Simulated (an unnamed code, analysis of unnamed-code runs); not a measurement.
**V_F-V_F (F2 centre) (+1) in a 64-atom cell of LiF (Fm-3m)**

One charge state (+1) of a complex in LiF (Fm-3m), run in a cell of 64 host atoms with 2 F taken out.

Program: the unnamed code. Level of theory: plane-wave PAW DFT, r2SCAN; relaxation and single points of a defect supercell at fixed charge in a uniform background. Results are calculated unless marked as measured.

### 1. Starting point

The cell holds 62 atoms: 32 Li and 30 F. Cell: a = 7.979 Å, b = 7.979 Å, c = 7.979 Å, α = 90.0°, β = 90.0°, γ = 90.0°. It derives from LiF (space group Fm-3m). Nearest the centre at fractional (0.250, 0.375, 0.375): Li11 at 1.41 Å, Li18 at 1.41 Å, Li32 at 2.44 Å, Li2 at 2.44 Å, F20 at 2.44 Å, Li24 at 2.44 Å, F13 at 2.44 Å, F44 at 2.44 Å. The cell carries charge +1.

Structure file:

```xyz
62
Lattice="7.9793 0.0000 0.0000 0.0000 7.9793 0.0000 0.0000 0.0000 7.9793" Properties=species:S:1:pos:R:3 pbc="T T T"
Li    0.0000    0.0000    0.0000
Li    0.0000    1.9948    1.9948
Li    1.9948    0.0000    1.9948
Li    1.9948    1.9948    0.0000
F     0.0000    0.0000    1.9948
F     0.0000    1.9948    0.0000
F     1.9948    0.0000    0.0000
Li    0.0000    0.0000    3.9896
Li    0.0000    1.9948    5.9845
Li    1.9948    0.0000    5.9845
Li    1.9948    1.9948    3.9896
F     0.0000    0.0000    5.9845
F     0.0000    1.9948    3.9896
F     1.9948    0.0000    3.9896
F     1.9948    1.9948    5.9845
Li    0.0000    3.9896    0.0000
Li    0.0000    5.9845    1.9948
Li    1.9948    3.9896    1.9948
Li    1.9948    5.9845    0.0000
F     0.0000    3.9896    1.9948
F     0.0000    5.9845    0.0000
F     1.9948    3.9896    0.0000
F     1.9948    5.9845    1.9948
Li    0.0000    3.9896    3.9896
Li    0.0000    5.9845    5.9845
Li    1.9948    3.9896    5.9845
Li    1.9948    5.9845    3.9896
F     0.0000    3.9896    5.9845
F     0.0000    5.9845    3.9896
F     1.9948    5.9845    5.9845
Li    3.9896    0.0000    0.0000
Li    3.9896    1.9948    1.9948
Li    5.9845    0.0000    1.9948
Li    5.9845    1.9948    0.0000
F     3.9896    0.0000    1.9948
F     3.9896    1.9948    0.0000
F     5.9845    0.0000    0.0000
F     5.9845    1.9948    1.9948
Li    3.9896    0.0000    3.9896
Li    3.9896    1.9948    5.9845
Li    5.9845    0.0000    5.9845
Li    5.9845    1.9948    3.9896
F     3.9896    0.0000    5.9845
F     3.9896    1.9948    3.9896
F     5.9845    0.0000    3.9896
F     5.9845    1.9948    5.9845
Li    3.9896    3.9896    0.0000
Li    3.9896    5.9845    1.9948
Li    5.9845    3.9896    1.9948
Li    5.9845    5.9845    0.0000
F     3.9896    3.9896    1.9948
F     3.9896    5.9845    0.0000
F     5.9845    3.9896    0.0000
F     5.9845    5.9845    1.9948
Li    3.9896    3.9896    3.9896
Li    3.9896    5.9845    5.9845
Li    5.9845    3.9896    5.9845
Li    5.9845    5.9845    3.9896
F     3.9896    3.9896    5.9845
F     3.9896    5.9845    3.9896
F     5.9845    3.9896    3.9896
F     5.9845    5.9845    5.9845
```

Known beforehand: the electronic dielectric constant, 2.09, and the static one, 9.00, computed on the host (DFPT, PBEsol, on the r2SCAN cell), and a cell off the functional's own equilibrium shifts the ionic part.

The cell's shortest repeat is 8.0 Å.

The total moment is held at 1 μB.

### 2. Relaxing the atoms, r2SCAN

Random displacements of about 0.05 Å break the site symmetry at the start, so that the relaxation can reach a distorted minimum if there is one. Forces are taken at the zone centre alone. The cell holds 1 electron fewer than the neutral one, with a uniform background that keeps it neutral on the whole. The electron count is odd, so at least one spin is unpaired; this run locks the moment at 1 μB.

The input, qp1_M1.relax_smeared/input.yaml:

```yaml
crystal:
  lattice:
    - [3.98963446, 0.0, 0.0]
    - [0.0, 3.98963446, 0.0]
    - [0.0, 0.0, 3.98963446]
  atoms:
    - { symbol: Li, position: [0.0, 0.0, 0.0] }
    - { symbol: Li, position: [0.0, 0.5, 0.5] }
    - { symbol: Li, position: [0.5, 0.0, 0.5] }
    - { symbol: Li, position: [0.5, 0.5, 0.0] }
    - { symbol: F, position: [0.0, 0.0, 0.5] }
    - { symbol: F, position: [0.0, 0.5, 0.0] }
    - { symbol: F, position: [0.5, 0.0, 0.0] }
    - { symbol: F, position: [0.5, 0.5, 0.5] }
  supercell: [2, 2, 2]
  defects: [{ vacancy: 30 }, { vacancy: 7 }]
total_charge: 1
basis:
  ecutwfc: 500
  xc_grid: 2
hamiltonian:
  xc: r2scan
kpoints:
  mp_grid: { grid: [1, 1, 1] }
magnetization:
  spin_polarized: true
  initial_magnetization: 1
  spin_locking: { lock_magnetization: hard }
scf:
  occupations: { method: fermi_dirac, width: 0.01 }
  max_iter: 100
output:
  forces: true
  charged_corrections:
    epsilon: 2.09
    static_epsilon: 9.0
    defect_position: [0.25, 0.375, 0.375]
relax:
  f_tol: 0.01
  max_steps: 80
  random_displacement: { amplitude: 0.05, seed: 4208 }
checkpoint:
  write: "../qp1_M1.relax_smeared.run"
  compress: false
  write_wavefunctions: true
  write_every: 100000
```

Command:

```bash
dft run input.yaml --threads 4 --pin off --max-ram 14131MiB --backend cpu --events-out ev --progress --plain --runs-dir out
```

Numbers of over 12 decimals in the logs are rounded to 6 here.

The program printed:

```text
[... repeated set-up lines and file paths are left out, and long positions are rounded to six places ...]
Warning: This run holds its total moment fixed (magnetization.spin_locking.lock_magnetization: hard) and mixes its density by anderson or broyden (scf.mixing.algorithm, typed or taken by auto). [...]
Engine: dft, aarch64-unknown-linux-gnu
Pseudopotentials: kind: paw
Pseudopotential: Li, paw, valence charge 3, recommended cutoff 500 eV (meta_gga), Li.paw
Pseudopotential: F, paw, valence charge 7, recommended cutoff 500 eV (meta_gga), F.paw
Functional definition: r2SCAN
  parameter k0 = 0.174
  parameter k1 = 0.065
  parameter a1 = 4.9479
  exchange = r2scan_x(k0 = k0, k1 = k1, a1 = a1)
  correlation = r2scan_c
Crystal: 62 atoms, lattice volume = 508.030 Å³
Basis set: ecut = 500 eV, 12965 PW (Γ), exchange–correlation on 120×120×120 points (8 copies of the dense FFT grid, shifted against one another)
Bands: 215, of which v1, the nominal top of the filled ones, is band 153 counted from 1 (152 counted from 0)
Symmetry: 1 space group operations
k-points: 1
Non-local potential: Li, projectors of the file, l = 0: 3, l = 1: 2, l = 2: 1
Non-local potential: F, projectors of the file, l = 0: 2, l = 1: 2, l = 2: 1
PAW form: soft (Blöchl's): semilocal exchange-correlation on the pseudo side does not see the compensation charge
PAW frozen core: F, regenerated for the run's functional (the file was generated under x = pbe(κ = 0.804, μ = 0.219515), c = pbe(β = 0.066725))
PAW one-centre angular grid: Li, 302 points (default); XC on 327 of its mesh's 2665 points in the sphere
PAW one-centre angular grid: F, 302 points (default); XC on 160 Gauss nodes
Initial density: superposition of atomic densities (chi_scale 0.1, normalization cell, long waves kept (reshape's long-wave potential 0.59 eV rms))
Starting moments: Σ|m| = 1 μB on 62 of 62 sites
Initial wavefunctions: pseudopotential atomic-orbital guess
Functional: x = r2scan, c = r2scan; τ floored in thin density (d = 2e-4 eV/Å³)
SCF iter   1: F=—  HF=-30955.094046 eV  |F-HF|=—  |Δ(HF+E_count)|=         —  Δρ=3.19e-2 (↑2.86e-2 ↓3.19e-2)  dr2=9.52e0  dr2_τ=2.02e-1  dr2_m=7.59e-2  M=1.000 μB ∫|m|=1.028 μB  β_m=1.20  ethr=3.10e-3  ⟨swp⟩=5.0  Hψ=1566  notcnv=0  defer=74
preconditioner: auto → Resta (q_TF=auto, 2.506 Å⁻¹)  ε∞=2.9  [insulator: Δε(μ)=1.369 eV  Ē_g=16.066 eV  σ=0.010 eV  W_gap=1.00  n_scr=146 (ndim 8)  ℏωp=22.2 eV  f_vac=0.000  D(μ)=0.00/eV (n_scr^D=0)  ε∞_Penn≈2.9]
spin=Collinear: Resta preconditioning applied to the charge; magnetization (m = ρ↑ − ρ↓) channel mixes plain (no charge-response kernel on spin).
SCF iter   2: F=—  HF=-30961.575531 eV  |F-HF|=—  |Δ(HF+E_count)|=    6.48e0  Δρ=2.23e-2 (↑2.23e-2 ↓2.16e-2)  dr2=5.36e0  dr2_τ=2.24e-1  dr2_m=1.83e-3  M=1.000 μB ∫|m|=1.046 μB  β_m=1.20  ethr=3.10e-3  ⟨swp⟩=2.5  Hψ=516  notcnv=0  defer=112  κ⁻¹=1.0e0(r=1)
SCF iter   3: F=—  HF=-30963.868344 eV  |F-HF|=—  |Δ(HF+E_count)|=    2.29e0  Δρ=8.52e-3 (↑7.10e-3 ↓8.52e-3)  dr2=8.52e-1  dr2_τ=1.85e-2  dr2_m=7.35e-3  M=1.000 μB ∫|m|=1.023 μB  β_m=1.20  ethr=1.76e-3  ⟨swp⟩=3.0  Hψ=536  notcnv=0  defer=112  κ⁻¹=1.8e-1(r=2)
SCF iter   4: F=—  HF=-30964.069037 eV  |F-HF|=—  |Δ(HF+E_count)|=   2.01e-1  Δρ=2.23e-3 (↑2.02e-3 ↓2.23e-3)  dr2=4.89e-2  dr2_τ=1.41e-3  dr2_m=9.14e-4  M=1.000 μB ∫|m|=1.026 μB  β_m=1.20  ethr=2.79e-4  ⟨swp⟩=2.5  Hψ=642  notcnv=0  defer=112  κ⁻¹=1.8e-2(r=3)
SCF iter   5: F=—  HF=-30964.111964 eV  |F-HF|=—  |Δ(HF+E_count)|=   4.29e-2  Δρ=1.48e-3 (↑1.48e-3 ↓1.39e-3)  dr2=1.53e-2  dr2_τ=3.46e-4  dr2_m=1.79e-4  M=1.000 μB ∫|m|=1.022 μB  β_m=1.20  ethr=1.60e-5  ⟨swp⟩=3.5  Hψ=741  notcnv=0  defer=112  κ⁻¹=2.8e-3(r=4)
SCF iter   6: F=—  HF=-30964.128402 eV  |F-HF|=—  |Δ(HF+E_count)|=   1.64e-2  Δρ=7.37e-4 (↑7.10e-4 ↓7.37e-4)  dr2=3.79e-3  dr2_τ=9.61e-5  dr2_m=3.88e-5  M=1.000 μB ∫|m|=1.023 μB  β_m=1.20  ethr=5.01e-6  ⟨swp⟩=2.5  Hψ=727  notcnv=0  defer=112  κ⁻¹=5.4e-4(r=5)
SCF iter   7: F=—  HF=-30964.133378 eV  |F-HF|=—  |Δ(HF+E_count)|=   4.98e-3  Δρ=1.69e-4 (↑1.69e-4 ↓1.57e-4)  dr2=3.10e-4  dr2_τ=9.68e-6  dr2_m=8.48e-6  M=1.000 μB ∫|m|=1.023 μB  β_m=1.20  ethr=1.24e-6  ⟨swp⟩=2.5  Hψ=641  notcnv=0  defer=112  κ⁻¹=1.4e-4(r=6)
SCF iter   8: F=—  HF=-30964.133485 eV  |F-HF|=—  |Δ(HF+E_count)|=   1.08e-4  Δρ=9.62e-5 (↑9.62e-5 ↓7.98e-5)  dr2=2.66e-4  dr2_τ=2.75e-6  dr2_m=1.74e-6  M=1.000 μB ∫|m|=1.023 μB  β_m=1.20  ethr=1.02e-7  ⟨swp⟩=2.0  Hψ=630  notcnv=0  defer=112  κ⁻¹=1.7e-5(r=7)
SCF iter   9: F=—  HF=-30964.133491 eV  |F-HF|=—  |Δ(HF+E_count)|=   5.23e-6  Δρ=8.43e-5 (↑8.43e-5 ↓7.32e-5)  dr2=2.28e-4  dr2_τ=2.19e-6  dr2_m=5.97e-7  M=1.000 μB ∫|m|=1.023 μB  β_m=1.20  ethr=8.72e-8  ⟨swp⟩=2.0  Hψ=321  notcnv=0  defer=112  κ⁻¹=5.6e-7(r=8)
SCF iter  10: F=—  HF=-30964.133471 eV  |F-HF|=—  |Δ(HF+E_count)|=   1.96e-5  Δρ=7.82e-5 (↑7.82e-5 ↓1.73e-5)  dr2=1.71e-4  dr2_τ=1.48e-7  dr2_m=6.47e-6  M=1.000 μB ∫|m|=1.023 μB  β_m=1.20  ethr=7.46e-8  ⟨swp⟩=2.5  Hψ=640  notcnv=0  defer=112  κ⁻¹=1.5e-7(r=8)
SCF iter  11: F=—  HF=-30964.133452 eV  |F-HF|=—  |Δ(HF+E_count)|=   1.93e-5  Δρ=4.89e-5 (↑4.89e-5 ↓1.62e-5)  dr2=7.37e-5  dr2_τ=9.07e-8  dr2_m=1.94e-6  M=1.000 μB ∫|m|=1.023 μB  β_m=1.20  ethr=5.62e-8  ⟨swp⟩=2.0  Hψ=321  notcnv=0  defer=112  κ⁻¹=6.5e-7(r=8)
SCF iter  12: F=—  HF=-30964.133438 eV  |F-HF|=—  |Δ(HF+E_count)|=   1.38e-5  Δρ=2.08e-5 (↑2.08e-5 ↓1.47e-5)  dr2=9.67e-6  dr2_τ=6.33e-8  dr2_m=2.04e-7  M=1.000 μB ∫|m|=1.023 μB  β_m=1.20  ethr=2.41e-8  ⟨swp⟩=2.0  Hψ=400  notcnv=0  defer=112  κ⁻¹=2.0e-5(r=8)
SCF iter  13: F=—  HF=-30964.133438 eV  |F-HF|=—  |Δ(HF+E_count)|=   4.31e-7  Δρ=6.65e-6 (↑6.65e-6 ↓5.25e-6)  dr2=5.49e-7  dr2_τ=9.66e-9  dr2_m=9.51e-9  M=1.000 μB ∫|m|=1.023 μB  β_m=1.20  ethr=8.20e-10  ⟨swp⟩=1.5  Hψ=1064  notcnv=0  κ⁻¹=1.5e-5(r=8)
SCF iter  14: F=-30964.133438 eV  HF=-30964.133438 eV  |F-HF|=1.28e-7  |Δ(HF+E_count)|=   1.77e-7  Δρ=3.67e-6 (↑2.98e-6 ↓3.67e-6)  dr2=1.44e-7  dr2_τ=4.92e-9  dr2_m=2.64e-9  M=1.000 μB ∫|m|=1.023 μB  ethr=1.80e-10  ⟨swp⟩=2.5  Hψ=744  notcnv=0
SCF 1 converged in 14 iterations: F = -30964.133438 eV  dr2 = 1.44e-7
  greatest PAW one-centre occupation: 0.999 electrons in one spin orbital (limit 2), on the Li atom at site 32 (counted from 0), in its partial waves of l = 0
relax step   1: F+E_penalty+E_count = -30964.13343759 eV  Δ(F+E_penalty+E_count) = +0.000e0 eV  max|allowed force component| = 9.446e-1 eV/Å  Δτ_max = 0.0000 Å  (14 SCF iters, dr2 threshold 2.50e-6 eV, accepted)
[... the SCF cycles and remarks between the steps are left out from here to the last step ...]
[...]
SCF iter   6: F=—  HF=-30965.243398 eV  |F-HF|=—  |Δ(HF+E_count)|=   1.52e-4  Δρ=3.23e-5 (↑3.23e-5 ↓3.20e-5)  dr2=1.82e-5  dr2_τ=2.80e-7  dr2_m=9.73e-8  M=1.000 μB ∫|m|=1.019 μB  β_m=1.20  ethr=2.54e-8  ⟨swp⟩=2.0  Hψ=505  notcnv=0  defer=116  κ⁻¹=2.1e-5(r=5)
SCF iter   7: F=—  HF=-30965.243395 eV  |F-HF|=—  |Δ(HF+E_count)|=   3.38e-6  Δρ=1.58e-5 (↑1.50e-5 ↓1.58e-5)  dr2=4.45e-6  dr2_τ=1.06e-7  dr2_m=7.54e-8  M=1.000 μB ∫|m|=1.019 μB  β_m=1.20  ethr=5.98e-9  ⟨swp⟩=2.0  Hψ=444  notcnv=0  defer=116  κ⁻¹=1.4e-5(r=6)
SCF iter   8: F=—  HF=-30965.243394 eV  |F-HF|=—  |Δ(HF+E_count)|=   1.25e-6  Δρ=1.03e-5 (↑1.03e-5 ↓8.35e-6)  dr2=1.82e-6  dr2_τ=3.46e-8  dr2_m=4.39e-8  M=1.000 μB ∫|m|=1.019 μB  β_m=1.20  ethr=1.46e-9  ⟨swp⟩=2.0  Hψ=513  notcnv=0  defer=116  κ⁻¹=3.4e-6(r=7)
SCF iter   9: F=—  HF=-30965.243394 eV  |F-HF|=—  |Δ(HF+E_count)|=   4.65e-8  Δρ=8.98e-6 (↑8.98e-6 ↓7.77e-6)  dr2=1.42e-6  dr2_τ=3.21e-8  dr2_m=1.40e-8  M=1.000 μB ∫|m|=1.019 μB  β_m=1.20  ethr=5.97e-10  ⟨swp⟩=2.0  Hψ=325  notcnv=0  defer=116  κ⁻¹=8.1e-8(r=8)
SCF iter  10: F=—  HF=-30965.243394 eV  |F-HF|=—  |Δ(HF+E_count)|=   2.14e-8  Δρ=4.76e-6 (↑4.76e-6 ↓3.76e-6)  dr2=4.03e-7  dr2_τ=7.88e-9  dr2_m=1.07e-8  M=1.000 μB ∫|m|=1.019 μB  β_m=1.20  ethr=4.66e-10  ⟨swp⟩=2.0  Hψ=596  notcnv=0  defer=116  κ⁻¹=2.1e-6(r=8)
SCF iter  11: F=—  HF=-30965.243394 eV  |F-HF|=—  |Δ(HF+E_count)|=   8.02e-8  Δρ=3.14e-6 (↑3.14e-6 ↓1.30e-6)  dr2=3.08e-7  dr2_τ=5.26e-10  dr2_m=7.68e-9  M=1.000 μB ∫|m|=1.019 μB  β_m=1.20  ethr=1.32e-10  ⟨swp⟩=2.5  Hψ=463  notcnv=0  defer=116  κ⁻¹=3.0e-6(r=8)
SCF iter  12: F=-30965.243394 eV  HF=-30965.243394 eV  |F-HF|=1.27e-9  |Δ(HF+E_count)|=   6.65e-8  Δρ=7.88e-7 (↑7.88e-7 ↓6.57e-7)  dr2=1.11e-8  dr2_τ=1.94e-10  dr2_m=2.36e-10  M=1.000 μB ∫|m|=1.019 μB  ethr=3.28e-11  ⟨swp⟩=2.0  Hψ=976  notcnv=0
SCF 5 converged in 12 iterations: F = -30965.243394 eV  dr2 = 1.11e-8
relax step   5: F+E_penalty+E_count = -30965.24339365 eV  Δ(F+E_penalty+E_count) = -9.528e-3 eV  max|allowed force component| = 7.555e-3 eV/Å  Δτ_max = 0.0171 Å  (12 SCF iters, accepted)
NSCF: frozen V_eff on 1 k-points
the band table was solved once a step of the walk had ended and its energy, with any forces and stress, was formed, with the checks that follow a solve (1934 applications of the Hamiltonian). They found nothing against the state; [...]
iter 1 solved again at ethr=3.65e-12 eV; its pass at ethr=3.10e-3 eV (dr2=1.11e-8 eV) is discarded
SCF iter   1: F=—  HF=-30965.243394 eV  |F-HF|=—  |Δ(HF+E_count)|=         —  Δρ=7.88e-7 (↑7.88e-7 ↓6.57e-7)  dr2=1.11e-8  dr2_τ=1.94e-10  dr2_m=2.36e-10  M=1.000 μB ∫|m|=1.019 μB  β_m=1.20  ethr=3.65e-12  ⟨swp⟩=2.5  Hψ=1506  notcnv=0
SCF iter   2: F=-30965.243394 eV  HF=-30965.243394 eV  |F-HF|=9.60e-9  |Δ(HF+E_count)|=   5.99e-9  Δρ=5.96e-7 (↑5.96e-7 ↓5.27e-7)  dr2=1.27e-8  dr2_τ=1.03e-10  dr2_m=1.99e-11  M=1.000 μB ∫|m|=1.019 μB  ethr=3.64e-12  ⟨swp⟩=2.5  Hψ=744  notcnv=0
SCF 6 converged in 2 iterations: F = -30965.243394 eV  dr2 = 1.27e-8
NSCF: frozen V_eff on 1 k-points
the band table was solved once a step of the walk had ended and its energy, with any forces and stress, was formed, with the checks that follow a solve (1494 applications of the Hamiltonian). They found nothing against the state; [...]
SCF converged after 2 iterations
Stability not checked: this state was not tested for a lower state beside it, because the mixer in use, unlike msr1, does not test its closes by its own steps (another_mixer; see scf.mixing.algorithm and scf.lower_state_search)
Magnetization: 1.0000 μB (153.0000 up, 152.0000 down)
Absolute magnetization: 1.0198 μB (∫|ρ↑−ρ↓|, with the PAW one-centre terms)
Spin contamination: 0.0008 ħ² per cell (⟨S²⟩ above its minimum at these occupations)
Per-site moments (μB) at R_I (Å): [(6.700163284045428e-5, 0.819611), (0.004812, 0.775989), (0.0027278, 0.775068), [... 59 left out ...]
Free energy (F): -30965.243394 eV
Harris-Foulkes:  -30965.243394 eV  (|F-HF|=9.60e-9)
Internal energy: -30965.243394 eV  (E = F + TS)
E sigma→0 (E₀):  -30965.243394 eV
Fermi energy:    6.986363 (↑ 7.069861, ↓ 4.026526) eV
--- Per-component energies (eV) ---
  E_band       = -4030.048793
  E_kinetic    = 7013.776086
  E_local      = -20548.607740  (includes V_loc(G=0)·N_el)
  E_nonlocal   = 1122.850342
  E_hartree    = 7355.674596
  E_xc         = -2748.641833
  E_vxc        = -4020.594762  (∫ρ·V_xc dr)
  E_paw        = -6795.749263  (= ΣΔE_a)
  E_vpaw       = -2600.463019  (= ΣTr[D̂ρ^β])
  E_aug_tail   = 0.032292  (compensation charges beyond the density's cutoff)
  E_vtau       = 291.608961  (kinetic-family band-sum trace: ∫τ·v_τ [+ j·A + Jᵃ·Aᵃ] dr)
  E_ewald      = -16363.636127
  E_core_change = -0.941746  (= ΣΔE_core)
  E_smearing   = -0.000000  (= −TS)
  E_closure    = 0.000000  (closes the sum)
  E_deformation_potential = 15.658335  (in the stress; not in F)
  Σ components = -30965.243394   (vs F -30965.243394, Δ=0.00e0)
--- Forces (eV/Å), atoms counted from 1 ---
  atom   1  Li    -0.00098566     0.00023963     0.00039162
  atom   2  Li     0.00281968     0.00247878     0.00348344
  [... 8 atoms left out ...]
  atom  11  Li     0.00200226     0.00750506    -0.00658363
  [... 1 atom left out ...]
  atom  13  F      0.00292728    -0.00159888     0.00119231
  [... 4 atoms left out ...]
  atom  18  Li    -0.00028328    -0.00646139     0.00504313
  [... 1 atom left out ...]
  atom  20  F      0.00338030     0.00345000    -0.00077859
  [... 3 atoms left out ...]
  atom  24  Li     0.00516048    -0.00328603    -0.00261521
  [... 7 atoms left out ...]
  atom  32  Li    -0.00362843     0.00171430     0.00173492
  [... 11 atoms left out ...]
  atom  44  F     -0.00462776    -0.00043487     0.00087213
  [... 6 atoms left out ...]
  atom  51  F     -0.00284786    -0.00106970    -0.00139035
  [... 3 atoms left out ...]
  atom  55  Li    -0.00415647    -0.00284700    -0.00243521
  [... 7 atoms left out ...]
  max |Σ_I F_I| component: 6.36e-3 eV/Å
--- Charged-cell corrections in eV (Makov–Payne, q = +1.000 e, ε = 9.000) ---
  F (periodic)     = -30965.243394  (uncorrected; the corrections below are reported, never added to it)
  E_corr1          = +0.284460  (monopole, q²α_M/2εL)
  F Makov-Payne    = -30964.958934  (F + E_corr1; no measured alignment; for a localised charge, not one spread in a band: unchecked)
  no potential alignment in this run, which stands beside a crystal: run the host's input off dft write-host-input, and read the two finished runs by dft place-levels (neither reads a slab, a wire or a sheet, whose cell leaves a vacuum)
--- Band table (eV) ---
  k-point 0 ↑: bands = ["-41.6167", "-41.6086", "-41.5956", "-41.5906", [... 207 left out ...] "19.0618", "19.2965", "19.4376", "19.4532"]
  k-point 0 ↓: bands = ["-41.6092", "-41.6011", "-41.5879", "-41.5831", [... 207 left out ...] "19.0603", "19.2832", "19.4328", "19.4563"]
--- Relaxed structure (5 steps of the walk, 4 accepted, 0 SCFs on fresh bases) ---
  F+E_penalty+E_count = -30965.24339365 eV   max|allowed force component| = 7.555e-3 eV/Å
  atoms:
    - { symbol: Li, position: [-0.001818, 0.000266, 0.000265] }
    - { symbol: Li, position: [-0.015099, 0.252150, 0.252139] }
    [... 8 atoms left out ...]
    - { symbol: Li, position: [0.249055, 0.234235, 0.515100] }
    [... 1 atom left out ...]
    - { symbol: F, position: [-0.001759, 0.248726, 0.500607] }
    [... 4 atoms left out ...]
    - { symbol: Li, position: [0.249192, 0.515075, 0.234319] }
    [... 1 atom left out ...]
    - { symbol: F, position: [-0.001785, 0.500527, 0.248722] }
    [... 3 atoms left out ...]
    - { symbol: Li, position: [-0.015132, 0.497187, 0.497145] }
    [... 7 atoms left out ...]
    - { symbol: Li, position: [0.513431, 0.252223, 0.252228] }
    [... 11 atoms left out ...]
    - { symbol: F, position: [0.500192, 0.248721, 0.500598] }
    [... 6 atoms left out ...]
    - { symbol: F, position: [0.500135, 0.500651, 0.248737] }
    [... 3 atoms left out ...]
    - { symbol: Li, position: [0.513461, 0.497159, 0.497147] }
    [... 7 atoms left out ...]
```

Elapsed: 1.7 min, on 4 threads of Arm Neoverse V1, shared host; peak memory 1.2 GiB; 6.7 min of CPU time.

Step by step:

```tsv
step	energy less that of the first step (eV)	largest force component (eV/Å)
1	0.0000	0.9446
2	-0.7834	0.4613
3	-1.1004	0.0775
4	-1.0733	0.2000
5	-1.1100	0.0076
```

Relaxation step 4 was tried and not accepted.

The atoms that moved most (Å, from the sites as typed, ahead of the random displacement, the mean shift of all atoms taken out):

```tsv
atom	dx	dy	dz	length
Li11	-0.001	-0.123	0.123	0.174
Li18	0.000	0.123	-0.122	0.174
Li26	0.000	0.012	0.135	0.136
Li27	0.000	0.135	0.012	0.135
Li3	0.000	-0.135	-0.012	0.135
Li4	0.000	-0.012	-0.134	0.135
Li55	0.114	-0.020	-0.020	0.118
Li24	-0.114	-0.020	-0.020	0.118
```

The largest force component ends at 0.0076 eV/Å, within the tolerance of 0.01 eV/Å. The energy fell by 1.11 eV, counted from the randomly displaced start.

Neighbours of the ideal centre at the end:

```tsv
atom	distance (Å)
Li18	1.584
Li11	1.585
F51	2.450
F44	2.451
F20	2.461
F13	2.461
Li55	2.514
Li32	2.517
Li24	2.525
Li2	2.529
```

[end of part 1 of 2]

[Logs are printed without paths, hosts, clocks, repeated set-up lines and the standing remarks that a program may print on its own settings, such as how far it seeks lower states.]

[Hosts, paths, dates, database ids (printed as entryN), source tags and the programs' standing remarks are cut or masked in the printed files.]

[A defect's name tells the site on which it was built; relaxed atoms can leave that site.]

[For some hosts the program warned that the k-mesh of the response run may be too coarse for force constants and the static dielectric constant; such warnings are not shown here.]
